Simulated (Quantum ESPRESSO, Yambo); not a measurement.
# CdTe (F-43m): changed settings of a GW run in Yambo

What do changed inputs do to GW on CdTe (F-43m)?

Program: Yambo 5.3.0. Level of theory: PBE and many-body steps on it, plane waves. Results are calculated unless marked as measured.

Most raw output is cut from this account.

The database entry behind the starting cell differs from later determinations by our own check (an axis about 1.1 % short against later determinations), so it need not match the best structure at ambient conditions.

## Step 1: The structure

Symmetry: F-43m, No. 216, cubic system. Conventional cell: a = 6.410 Å, b = 6.410 Å, c = 6.410 Å, α = 90.00°, β = 90.00°, γ = 90.00°. Nearest to Cd lie 4 Te at 2.78 Å. Te has 4 Cd at 2.78 Å nearest. Farther neighbours and most contacts between anions are not listed.

Coordinates:

```xyz
2
Lattice="0.0000 3.2050 3.2050 3.2050 0.0000 3.2050 3.2050 3.2050 0.0000" Properties=species:S:1:pos:R:3 pbc="T T T"
Cd    0.0000    0.0000    0.0000
Te    1.6025    1.6025    1.6025
```

The cell and positions come from the Crystallography Open Database and are kept as given unless a step says otherwise. Spin-orbit coupling is left out unless a step names it.

## Step 2: Base

This step: Yambo 5.3.0; G0W0 on PBE, plane waves, norm-conserving pseudopotentials.

G0W0 replaces the xc potential by the self-energy, built once from these orbitals. Only a window of levels is corrected, while the sums run over the empty bands that the input names.

File gw2.in:

```
HF_and_locXC
gw0
dyson
ppa
em1d
rim_cut
RandQpts= 1000000
RandGvec= 1 RL
EXXRLvcs= 94 Ry
VXCRLvcs= 376 Ry
Chimod= "HARTREE"
% BndsRnXp
 1 | 194 |
%
NGsBlkXp= 15.5 Ry
% LongDrXp
 1 | 1 | 1 |
%
% GbndRnge
 1 | 194 |
%
DysSolver= "n"
ExtendOut
PPAPntXp= 27.21138 eV
% QPkrange
 1 | 1 | 21 | 24 |
%
```

On the command line:

```sh
OMP_NUM_THREADS=1 mpirun -n 8 yambo -F gw2.in -J gw2 -C gw2 > gw2.log
```

It took 6.7 min on 8 MPI ranks of Arm Neoverse V1, shared host; peak memory 4.9 GiB.

Numbers from this step:

```
G0W0 gap on the points computed              : 1.676 eV
starting gap on the mesh                     : 0.8701 eV
k of the valence top                         : 0, 0, 0
k of the conduction bottom                   : 0, 0, 0
least direct G0W0 gap on the computed points : 1.676 eV
Z at the valence top                         : 0.8013
Z at the conduction bottom                   : 0.8127
```

The gap on the mesh goes from 0.87 eV to 1.68 eV, a correction of +0.81 eV.

## Step 3: Exchange cutoff

File gw6.in:

```
HF_and_locXC
gw0
dyson
ppa
em1d
rim_cut
RandQpts= 1000000
RandGvec= 1 RL
EXXRLvcs= 23.5 Ry
VXCRLvcs= 376 Ry
Chimod= "HARTREE"
% BndsRnXp
 1 | 194 |
%
NGsBlkXp= 15.5 Ry
% LongDrXp
 1 | 1 | 1 |
%
% GbndRnge
 1 | 194 |
%
DysSolver= "n"
ExtendOut
PPAPntXp= 27.21138 eV
% QPkrange
 1 | 1 | 21 | 24 |
%
```

On the command line:

```sh
OMP_NUM_THREADS=1 mpirun -n 8 yambo -F gw6.in -J gw6,gw2_W -C gw6 > gw6.log
```

Wall time 75 s (8 MPI ranks); peak memory 4.7 GiB; 10 min of CPU time.

Numbers from this step:

- G0W0 gap on the points computed: 1.536 eV
- starting gap on the mesh: 0.8701 eV
- k of the valence top: 0, 0, 0
- k of the conduction bottom: 0, 0, 0
- least direct G0W0 gap on the computed points: 1.536 eV
- Z at the valence top: 0.8013
- Z at the conduction bottom: 0.8127

## Step 4: Damping of G

gw7.in, as its differences from gw6.in of step 3:

```diff
@@ -8,3 +8,3 @@
 RandGvec= 1 RL
-EXXRLvcs= 23.5 Ry
+EXXRLvcs= 94 Ry
 VXCRLvcs= 376 Ry
@@ -27 +27,2 @@
 %
+GDamping= 1.0 eV
```

On the command line:

```sh
OMP_NUM_THREADS=1 mpirun -n 8 yambo -F gw7.in -J gw7,gw2_W -C gw7 > gw7.log
```

Elapsed: 77 s, on 8 MPI ranks; peak memory 4.7 GiB.

This step gave:

```
G0W0 gap on the points computed              : 1.684 eV
starting gap on the mesh                     : 0.8701 eV
k of the valence top                         : 0, 0, 0
k of the conduction bottom                   : 0, 0, 0
least direct G0W0 gap on the computed points : 1.684 eV
```

Against G0W0 in Yambo (4×4×4 mesh, 194 bands, screening to 210.9 eV, Godby-Needs plasmon pole), the gap moves by +0.008 eV.

## Step 5: Cutoff typed in the wrong unit

File gw8.in:

```
HF_and_locXC
gw0
dyson
ppa
em1d
rim_cut
RandQpts= 1000000
RandGvec= 1 RL
EXXRLvcs= 94 Ry
VXCRLvcs= 376 Ry
Chimod= "HARTREE"
% BndsRnXp
 1 | 194 |
%
NGsBlkXp= 15.5 mRy
% LongDrXp
 1 | 1 | 1 |
%
% GbndRnge
 1 | 194 |
%
DysSolver= "n"
ExtendOut
PPAPntXp= 27.21138 eV
% QPkrange
 1 | 1 | 21 | 24 |
%
```

On the command line:

```sh
OMP_NUM_THREADS=1 mpirun -n 8 yambo -F gw8.in -J gw8 -C gw8 > gw8.log
```

Elapsed: 2.1 min, on 8 MPI ranks; peak memory 4.9 GiB; 17 min of CPU time.

The run ended normally, though the input holds a fault or crude settings.

The fault put into this input: cutoff typed in the wrong unit. It printed a gap of 1.77 eV, an artefact of the input.

## Step 6: Side by side

Times are wall times on 8 MPI ranks of Arm Neoverse V1, shared host, good to a factor of about two.

```csv
run,mesh,bands,screening cutoff (eV),DFT gap (eV),gap on the mesh (eV),direct (eV),time
base,4×4×4,194,210.9,0.870,1.676,1.676,6.7 min
exchange cutoff,4×4×4,194,210.9,0.870,1.536,1.536,75 s
damping of G,4×4×4,194,210.9,0.870,1.684,1.684,77 s
```

## Step 7: Outcome

| Property | Result |
| --- | --- |
| base | 1.676 eV |
| exchange cutoff | 1.536 eV |
| damping of G | 1.684 eV |
| known limits | not at the basis limit; no spin-orbit coupling; coarse k mesh |

In words: Exchange cutoff: −0.140 eV against base (keys changed: EXXRLvcs). Damping of G: +0.008 eV against base (keys changed: GDamping). Bands and cutoff are finite, so the gap is not at the basis limit. The miss can reach some tenths of an eV and take either sign; the mesh is an error of its own. In the G0W0 runs levels were corrected at 1 k point alone, so a gap called «on the mesh» is the least over those, and an edge elsewhere would be missed. The 4×4×4 mesh is coarse for this cell, which bears on the long-range parts of exchange and screening. The many-body steps are scalar-relativistic: spin-orbit coupling is not in them.

[Paths, hosts, dates, memory and timing lines, banners, echoed tables and standing remarks are left out of the program output.]

[Logs are printed without paths, hosts, clocks, repeated set-up lines and the standing remarks that a program may print on its own settings, such as how far it seeks lower states.]

[Runs of the session that timed out or met a known fault of the program may be left out.]

[Hosts, paths, dates, database ids (printed as entryN), source tags and the programs' standing remarks are cut or masked in the printed files.]

[This study's Quantum ESPRESSO runs used version 7.5.]
